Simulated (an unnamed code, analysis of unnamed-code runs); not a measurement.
# Al adatom (hollow) on monolayer CaH2O2

Question: how strongly does the Al adatom (hollow) bind to monolayer CaH2O2, in which spin state, and does it put states into the gap? Model: a cell of 80 host atoms with 1 Al put in, with vacuum above and below.

Method: plane-wave PAW DFT, PBE, LDA and PBEsol; supercells relaxed in a periodic cell with vacuum, the primitive cell and the final single points with the Coulomb interaction cut along the normal, in the unnamed code.

## 1. Starting point

The cell holds 81 atoms: 16 Ca, 32 H, 32 O and 1 Al. Its edges and angles: a = 14.519 Å, b = 14.519 Å, c = 40.000 Å, α = 90.0°, β = 90.0°, γ = 120.0°. It derives from CaH2O2 (CaH2O2 monolayer (from P-3m1)), repeated 4×4×1. Vacuum lies along c. Nearest the centre at fractional (0.583, 0.417, 0.592): Al81 at 0.00 Å, H52 at 2.62 Å, H72 at 2.62 Å, H47 at 2.62 Å, O54 at 3.29 Å, O74 at 3.29 Å, O49 at 3.29 Å, Ca26 at 4.22 Å.

Structure file:

```xyz
81
Lattice="14.5193 0.0000 0.0000 -7.2597 12.5741 0.0000 0.0000 0.0000 40.0000" Properties=species:S:1:pos:R:3
Ca    1.8149    1.0478   20.0000
H     0.0000    0.0000   22.1000
H     0.0000    2.0957   17.9000
O     0.0000    0.0000   21.1333
O     0.0000    2.0957   18.8667
Ca    0.0000    4.1914   20.0000
H    -1.8149    3.1435   22.1000
H    -1.8149    5.2392   17.9000
O    -1.8149    3.1435   21.1333
O    -1.8149    5.2392   18.8667
Ca   -1.8149    7.3349   20.0000
H    -3.6298    6.2871   22.1000
H    -3.6298    8.3827   17.9000
O    -3.6298    6.2871   21.1333
O    -3.6298    8.3827   18.8667
Ca   -3.6298   10.4784   20.0000
H    -5.4447    9.4306   22.1000
H    -5.4447   11.5263   17.9000
O    -5.4447    9.4306   21.1333
O    -5.4447   11.5263   18.8667
Ca    5.4447    1.0478   20.0000
H     3.6298    0.0000   22.1000
H     3.6298    2.0957   17.9000
O     3.6298    0.0000   21.1333
O     3.6298    2.0957   18.8667
Ca    3.6298    4.1914   20.0000
H     1.8149    3.1435   22.1000
H     1.8149    5.2392   17.9000
O     1.8149    3.1435   21.1333
O     1.8149    5.2392   18.8667
Ca    1.8149    7.3349   20.0000
H     0.0000    6.2871   22.1000
H     0.0000    8.3827   17.9000
O     0.0000    6.2871   21.1333
O     0.0000    8.3827   18.8667
Ca    0.0000   10.4784   20.0000
H    -1.8149    9.4306   22.1000
H    -1.8149   11.5263   17.9000
O    -1.8149    9.4306   21.1333
O    -1.8149   11.5263   18.8667
Ca    9.0746    1.0478   20.0000
H     7.2597    0.0000   22.1000
H     7.2597    2.0957   17.9000
O     7.2597    0.0000   21.1333
O     7.2597    2.0957   18.8667
Ca    7.2597    4.1914   20.0000
H     5.4447    3.1435   22.1000
H     5.4447    5.2392   17.9000
O     5.4447    3.1435   21.1333
O     5.4447    5.2392   18.8667
Ca    5.4447    7.3349   20.0000
H     3.6298    6.2871   22.1000
H     3.6298    8.3827   17.9000
O     3.6298    6.2871   21.1333
O     3.6298    8.3827   18.8667
Ca    3.6298   10.4784   20.0000
H     1.8149    9.4306   22.1000
H     1.8149   11.5263   17.9000
O     1.8149    9.4306   21.1333
O     1.8149   11.5263   18.8667
Ca   12.7044    1.0478   20.0000
H    10.8895    0.0000   22.1000
H    10.8895    2.0957   17.9000
O    10.8895    0.0000   21.1333
O    10.8895    2.0957   18.8667
Ca   10.8895    4.1914   20.0000
H     9.0746    3.1435   22.1000
H     9.0746    5.2392   17.9000
O     9.0746    3.1435   21.1333
O     9.0746    5.2392   18.8667
Ca    9.0746    7.3349   20.0000
H     7.2597    6.2871   22.1000
H     7.2597    8.3827   17.9000
O     7.2597    6.2871   21.1333
O     7.2597    8.3827   18.8667
Ca    7.2597   10.4784   20.0000
H     5.4447    9.4306   22.1000
H     5.4447   11.5263   17.9000
O     5.4447    9.4306   21.1333
O     5.4447   11.5263   18.8667
Al    5.4447    5.2392   23.6644
```

The cell's shortest repeat is 14.5 Å.

## 2. The perfect sheet

One layer is cut from the bulk crystal and relaxed, atoms and in-plane cell, with the Coulomb interaction cut along the normal so that the layer doesn't feel its images.

The input, cell/input.yaml:

```yaml
crystal:
  lattice:
    - [3.589, 0.0, 0.0]
    - [-1.7945, 3.108165, 0.0]
    - [0.0, 0.0, 28.208727]
  atoms:
    - { symbol: Ca, position: [0.6666667, 0.3333333, 0.5] }
    - { symbol: H, position: [0.0, 0.0, 0.5745997] }
    - { symbol: H, position: [0.3333333, 0.6666667, 0.4254003] }
    - { symbol: O, position: [0.0, 0.0, 0.5407557] }
    - { symbol: O, position: [0.3333333, 0.6666667, 0.4592443] }
  periodic: [true, true, false]
basis:
  ecutwfc: 420
  xc_grid: 2
hamiltonian:
  xc: pbe
kpoints:
  mp_grid: { grid: [11, 11, 1] }
scf:
  occupations: { method: fermi_dirac, width: 0.02 }
  max_iter: 100
relax:
  f_tol: 0.005
  max_steps: 60
  cell: {}
output:
  forces: true
checkpoint:
  write: "../cell.run"
  compress: false
  write_wavefunctions: false
  write_every: 100000
```

On the command line:

```sh
$ dft run input.yaml --threads 4 --pin off --max-ram 9420MiB --backend cpu --events-out ev --progress --plain --runs-dir out
```

Numbers of over 12 decimals in the logs are rounded to 6 here.

The program printed:

```text
[... repeated set-up lines and file paths are left out, and long positions are rounded to six places ...]
Warning: crystal.periodic: the lattice vector that does not repeat stood 0.000° off the slab's normal, 28.209 Å along it as the deck builds it. [...]
crystal.periodic: the lattice vector that does not repeat stood 0.000° off the slab's normal, 28.209 Å along it as the deck builds it. [...]
Engine: dft, aarch64-unknown-linux-gnu
Pseudopotentials: kind: paw
Pseudopotential: Ca, paw, valence charge 10, recommended cutoff 420 eV (normal), Ca.paw
Pseudopotential: H, paw, valence charge 1, recommended cutoff 420 eV (normal), H.paw
Pseudopotential: O, paw, valence charge 6, recommended cutoff 420 eV (normal), O.paw
Functional definition: PBE
  parameter kappa = 0.804
  parameter beta = 0.066725
  exchange = pbe_x(kappa = kappa, mu = beta*pi^2/3)
  correlation = pbe_c(beta = beta)
Crystal: 5 atoms, lattice volume = 359.392 Å³
Basis set: ecut = 420 eV, 6893 PW (Γ), exchange–correlation on 48×48×432 points (8 copies of the dense FFT grid, shifted against one another)
Bands: 17, of which v1, the nominal top of the filled ones, is band 12 counted from 1 (11 counted from 0)
Symmetry: 12 space group operations
Space group: P-3m1 (ITA 164), of the structure as read, at distance tolerance 7.1e-5 Å
k-points: 16 of 121
Non-local potential: Ca, projectors of the file, l = 0: 3, l = 1: 2, l = 2: 2
Non-local potential: H, projectors of the file, l = 0: 2, l = 1: 1
Non-local potential: O, projectors of the file, l = 0: 2, l = 1: 2, l = 2: 1
PAW form: soft (Blöchl's): semilocal exchange-correlation on the pseudo side does not see the compensation charge
PAW one-centre angular grid: Ca, 110 points (default); XC on 64 Gauss nodes
PAW one-centre angular grid: H, 110 points (default); XC on 64 Gauss nodes
PAW one-centre angular grid: O, 110 points (default); XC on 64 Gauss nodes
Initial density: superposition of atomic densities (neutral atoms: chi_scale 0, normalization atom), corrected by the library's trained network
Initial wavefunctions: pseudopotential atomic-orbital guess
Functional: x = pbe(κ = 0.804, μ = 0.219515), c = pbe(β = 0.066725)
SCF iter   1: F=—  HF=-2987.845284 eV  |F-HF|=—  |Δ(HF+E_count)|=         —  Δρ=9.88e-4  dr2=4.18e-3  ethr=1.77e-3  ⟨swp⟩=12.8  Hψ=2389  notcnv=0
preconditioner: auto → none  [insulator: Δε(μ)=3.782 eV  Ē_g=15.717 eV  σ=0.020 eV  W_gap=1.00  n_scr=16 (ndim 8)  ℏωp=9.2 eV  f_vac=0.809  D(μ)=0.00/eV (n_scr^D=0)  ε∞_Penn≈1.3]
SCF iter   2: F=—  HF=-2987.848430 eV  |F-HF|=—  |Δ(HF+E_count)|=   3.15e-3  Δρ=6.52e-4  dr2=1.74e-3  ethr=1.74e-5  ⟨swp⟩=3.3  Hψ=658  notcnv=0  defer=16
[...]
relax step   5: F+E_penalty+E_count = -2987.85615321 eV  Δ(F+E_penalty+E_count) = +3.662e-4 eV  max|allowed force component| = 5.838e-3 eV/Å  Δτ_max = 0.0009 Å  P = +0.008 N/m  Ω = 366.799 Å³  energy of the carried Pulay correction = -4.376e-3 eV  fix = [c, alpha, beta]  reactions: c +0.000 N/m  (5 SCF iters, dr2 threshold 8.45e-9 eV, accepted)
[...]
relax step   9: F+E_penalty+E_count = -2987.86127634 eV  Δ(F+E_penalty+E_count) = -4.485e-4 eV  max|allowed force component| = 2.917e-4 eV/Å  Δτ_max = 0.0000 Å  P = +0.017 N/m  Ω = 367.616 Å³  fix = [c, alpha, beta]  reactions: c +0.000 N/m  stress off target by 1.72e-2 N/m on what of the cell is left free  SCF on the basis re-selected at this cell (its energy is not comparable with the rows above)  (6 SCF iters)
basis re-selected at this cell: Δ(F+E_penalty+E_count) = -4.485e-4 eV, ΔP = +0.004 N/m vs the last step (what re-selecting the basis moved, of the pressure what is left beyond the Pulay correction that the steps carried, after the strain that the cell walked [...]
SCF converged after 6 iterations
Free energy (F): -2987.861276 eV
Harris-Foulkes:  -2987.861276 eV  (|F-HF|=4.93e-8)
Internal energy: -2987.861276 eV  (E = F + TS)
E sigma→0 (E₀):  -2987.861276 eV
Fermi energy:    -3.052013 eV
--- Per-component energies (eV) ---
  E_band       = -392.271516
  E_kinetic    = 658.318425
  E_local      = -32699.885402  (includes V_loc(G=0)·N_el)
  E_nonlocal   = 163.127974
  E_hartree    = 16004.018884
  E_xc         = -303.769824
  E_vxc        = -383.807851  (∫ρ·V_xc dr)
  E_paw        = -1176.256100  (= ΣΔE_a)
  E_vpaw       = -138.064988  (= ΣTr[D̂ρ^β])
  E_aug_tail   = 0.002356  (compensation charges beyond the density's cutoff)
  E_ewald      = 14366.582411
  E_smearing   = -0.000000  (= −TS)
  E_closure    = -0.000000  (closes the sum)
  Σ components = -2987.861276   (vs F -2987.861276, Δ=0.00e0)
--- Forces (eV/Å), atoms counted from 1 ---
  atom   1  Ca     0.00000000     0.00000000     0.00000000
  atom   2  H      0.00000000    -0.00000000    -0.00028046
  atom   3  H     -0.00000000     0.00000000     0.00028046
  atom   4  O      0.00000000    -0.00000000    -0.00029165
  atom   5  O     -0.00000000     0.00000000     0.00029165
  max |Σ_I F_I| component: 1.16e-18 eV/Å
--- 2D stress c σ (N/m, compression-positive) ---
        0.017186       0.000000       0.000000
       -0.000000       0.017186       0.000000
        0.000000       0.000000       0.000000
  P = ½ c Tr σ = 0.0172 N/m
--- Relaxed structure (7 steps of the walk, 6 accepted, 2 SCFs on fresh bases) ---
  F+E_penalty+E_count = -2987.86127634 eV   max|allowed force component| = 2.917e-4 eV/Å   (the final SCF, on the basis selected at the relaxed cell)
  cell:  # Å, volume = 367.6161 Å³
    - [3.629831, 0.0, 0]
    - [-1.814915, 3.143526, 0]
    - [0, 0, 32.217450]
  atoms:
    - { symbol: Ca, position: [0.666667, 0.333333, 0.437786] }
    - { symbol: H, position: [-3.51570620053003e-17, -6.2912652510180244e-18, 0.502968] }
    - { symbol: H, position: [0.333333, 0.666667, 0.372605] }
    - { symbol: O, position: [-3.51570620053003e-17, -6.2912652510180244e-18, 0.472963] }
    - { symbol: O, position: [0.333333, 0.666667, 0.402610] }
```

The job ended after 13 s (4 threads of Arm Neoverse V1, shared host; peak memory 0.61 GiB).

The in-plane vectors went from 3.589 and 3.589 Å, as in the bulk, to 3.630 and 3.630 Å; the layer is 4.20 Å thick between its outer atoms.

## 3. Does the sheet stay flat and symmetric?

The defect-free supercell is relaxed from atoms displaced by 0.08 Å at random. A buckling or a charge-density wave of the sheet itself would otherwise be counted to the defect.

The input, pristine.relax/input.yaml:

```yaml
crystal:
  lattice:
    - [14.5193227762, 0.0, 0.0]
    - [-7.2596613881, 12.5741023699, 0.0]
    - [0.0, 0.0, 16.0]
  atoms:
    - { symbol: Ca, position: [0.1666666667, 0.0833333333, 0.5] }
    - { symbol: H, position: [0.0, 0.0, 0.6312496635] }
    - { symbol: H, position: [0.0833333333, 0.1666666667, 0.3687503365] }
    - { symbol: O, position: [0.0, 0.0, 0.5708317776] }
[... 70 atom lines left out ...]
    - { symbol: O, position: [0.8333333333, 0.6666666667, 0.4291682224] }
    - { symbol: Ca, position: [0.9166666667, 0.8333333333, 0.5] }
    - { symbol: H, position: [0.75, 0.75, 0.6312496635] }
    - { symbol: H, position: [0.8333333333, 0.9166666667, 0.3687503365] }
    - { symbol: O, position: [0.75, 0.75, 0.5708317776] }
    - { symbol: O, position: [0.8333333333, 0.9166666667, 0.4291682224] }
basis:
  ecutwfc: 420
  xc_grid: 2
hamiltonian:
  xc: pbe
kpoints:
  mp_grid: { grid: [1, 1, 1] }
scf:
  occupations: { method: fermi_dirac, width: 0.01 }
  max_iter: 100
output:
  forces: true
relax:
  f_tol: 0.015
  max_steps: 100
  random_displacement: { amplitude: 0.08, seed: 3699 }
```

The program printed:

```text
[...]
Crystal: 80 atoms, lattice volume = 2921.079 Å³
Basis set: ecut = 420 eV, 57095 PW (Γ), exchange–correlation on 200×200×216 points (8 copies of the dense FFT grid, shifted against one another)
Bands: 272, of which v1, the nominal top of the filled ones, is band 192 counted from 1 (191 counted from 0)
Symmetry: 1 space group operations
k-points: 1
[...]
SCF iter   1: F=—  HF=-47802.355974 eV  |F-HF|=—  |Δ(HF+E_count)|=         —  Δρ=1.55e-3  dr2=7.69e-2  ethr=1.77e-3  ⟨swp⟩=7.0  Hψ=1249  notcnv=0  defer=47
[...]
SCF iter   7: F=-47802.350587 eV  HF=-47802.350586 eV  |F-HF|=2.74e-7  |Δ(HF+E_count)|=   9.84e-7  Δρ=4.15e-6  dr2=3.21e-7  ethr=1.46e-9  ⟨swp⟩=5.0  Hψ=801  notcnv=0
SCF 1 converged in 7 iterations: F = -47802.350587 eV  dr2 = 3.21e-7
[...]
- { symbol: O, position: [0.083520, 0.916840, 0.428987] }
    - { symbol: Ca, position: [0.417034, 0.083372, 0.499495] }
[...]
- { symbol: Ca, position: [0.417025, 0.333373, 0.499736] }
[...]
- { symbol: Ca, position: [0.416996, 0.583346, 0.499644] }
[...]
- { symbol: Ca, position: [0.417056, 0.833350, 0.499032] }
[...]
- { symbol: Ca, position: [0.917042, 0.083338, 0.499946] }
[...]
- { symbol: Ca, position: [0.917009, 0.333322, 0.500136] }
[...]
- { symbol: Ca, position: [0.917088, 0.583403, 0.500012] }
    - { symbol: H, position: [0.750100, 0.500268, 0.631034] }
    - { symbol: H, position: [0.834520, 0.667315, 0.368704] }
    - { symbol: O, position: [0.750295, 0.500109, 0.570617] }
    - { symbol: O, position: [0.833933, 0.666866, 0.429119] }
    - { symbol: Ca, position: [0.917080, 0.833400, 0.500156] }
    - { symbol: H, position: [0.749691, 0.749822, 0.630931] }
    - { symbol: H, position: [0.834381, 0.916807, 0.368603] }
    - { symbol: O, position: [0.750158, 0.749989, 0.570515] }
    - { symbol: O, position: [0.833942, 0.916750, 0.429018] }
[key lines of the parts left out:]
SCF converged after 6 iterations
Free energy (F): -47805.758173 eV
Fermi energy:    -0.785171 eV
```

The job ended after 67 s (4 threads; peak memory 2.6 GiB).

At the zone centre alone the symmetric supercell lies within 1 meV an atom of the primitive cell's dense mesh.

It returns to the energy of the symmetric cell, so the symmetric sheet is kept as the host.

## 4. Band edges against the vacuum level

With the interaction cut along the normal, the potential far from the sheet is the zero of energy, so band edges and defect states of different cells share one scale, as long as a cell has no dipole along the normal.

The input, host/input.yaml:

```yaml
crystal:
  lattice:
    - [3.629830694, 0.0, 0.0]
    - [-1.814915347, 3.1435255925, 0.0]
    - [0.0, 0.0, 40.0]
  atoms:
    - { symbol: Ca, position: [0.6666666667, 0.3333333333, 0.5] }
    - { symbol: H, position: [0.0, 0.0, 0.5524998654] }
    - { symbol: H, position: [0.3333333333, 0.6666666667, 0.4475001346] }
    - { symbol: O, position: [0.0, 0.0, 0.528332711] }
    - { symbol: O, position: [0.3333333333, 0.6666666667, 0.471667289] }
  periodic: [true, true, false]
basis:
  ecutwfc: 420
  xc_grid: 2
hamiltonian:
  xc: pbe
kpoints:
  mp_grid: { grid: [4, 4, 1] }
  band_path: { path: [VBM, CBM], npoints: 1 }
scf:
  occupations: { method: fixed }
  max_iter: 100
output:
  forces: true
  eigenvalues: true
  write_potential: true
  volumetric_format: npy
```

The program printed:

```text
[...]
Crystal: 5 atoms, lattice volume = 456.419 Å³
Basis set: ecut = 420 eV, 8785 PW (Γ), exchange–correlation on 50×50×540 points (8 copies of the dense FFT grid, shifted against one another)
Bands: 17, of which v1, the nominal top of the filled ones, is band 12 counted from 1 (11 counted from 0)
Symmetry: 12 space group operations
[...]
k-points: 4 of 16
[...]
SCF iter   1: F=—  HF=-2987.858357 eV  |F-HF|=—  |Δ(HF+E_count)|=         —  Δρ=9.03e-4  dr2=3.64e-3  ethr=1.77e-3  ⟨swp⟩=7.0  Hψ=368  notcnv=0  defer=12
[...]
SCF iter   6: F=-2987.860183 eV  HF=-2987.860183 eV  |F-HF|=4.65e-8  |Δ(HF+E_count)|=   4.42e-7  Δρ=5.22e-6  dr2=9.35e-8  ethr=4.17e-10  ⟨swp⟩=21.8  Hψ=821  notcnv=0
SCF 1 converged in 6 iterations: F = -2987.860183 eV  dr2 = 9.35e-8
[...]
NSCF: frozen V_eff on 7 k-points
[...]
WARN: The output density's exchange-correlation potential varies sharply where the density is thin. Do not read a vacuum level from v_tot or v_xc, or from such a field of the output density. [...]
SCF converged after 6 iterations
Free energy (F): -2987.860183 eV
[...]
Internal energy: -2987.860183 eV  (E = F + TS)
E sigma→0 (E₀):  -2987.860183 eV
Fermi energy:    -4.920033 eV
[...]
--- Forces (eV/Å), atoms counted from 1 ---
  atom   1  Ca    -0.00000000    -0.00000000     0.00000000
  atom   2  H     -0.00000000     0.00000000    -0.00083817
  atom   3  H      0.00000000    -0.00000000     0.00083817
  atom   4  O      0.00000000     0.00000000     0.00075595
  atom   5  O      0.00000000    -0.00000000    -0.00075595
  max |Σ_I F_I| component: 5.42e-20 eV/Å
--- Band table (eV) ---
[...]
[... further k-points left out ...]
  ° read free of the cell's end (the report's vacuum.weakly_bound_levels)
```

It took 2.2 s on 4 threads; peak memory 0.55 GiB; 7.3 s of CPU time.

The band edges were searched for over the zone, on the density of this mesh. The valence top lies 4.92 eV and the conduction bottom 1.20 eV below the vacuum level: a gap of 3.72 eV.

[end of part 1 of 3]

[Logs are printed without paths, hosts, clocks, repeated set-up lines and the standing remarks that a program may print on its own settings, such as how far it seeks lower states.]

[Hosts, paths, dates, database ids (printed as entryN), source tags and the programs' standing remarks are cut or masked in the printed files.]

[Maps of the electrostatic potential energy from the unnamed code leave out the sawtooth potential of an applied field or a dipole correction, so their vacuum need not be flat.]
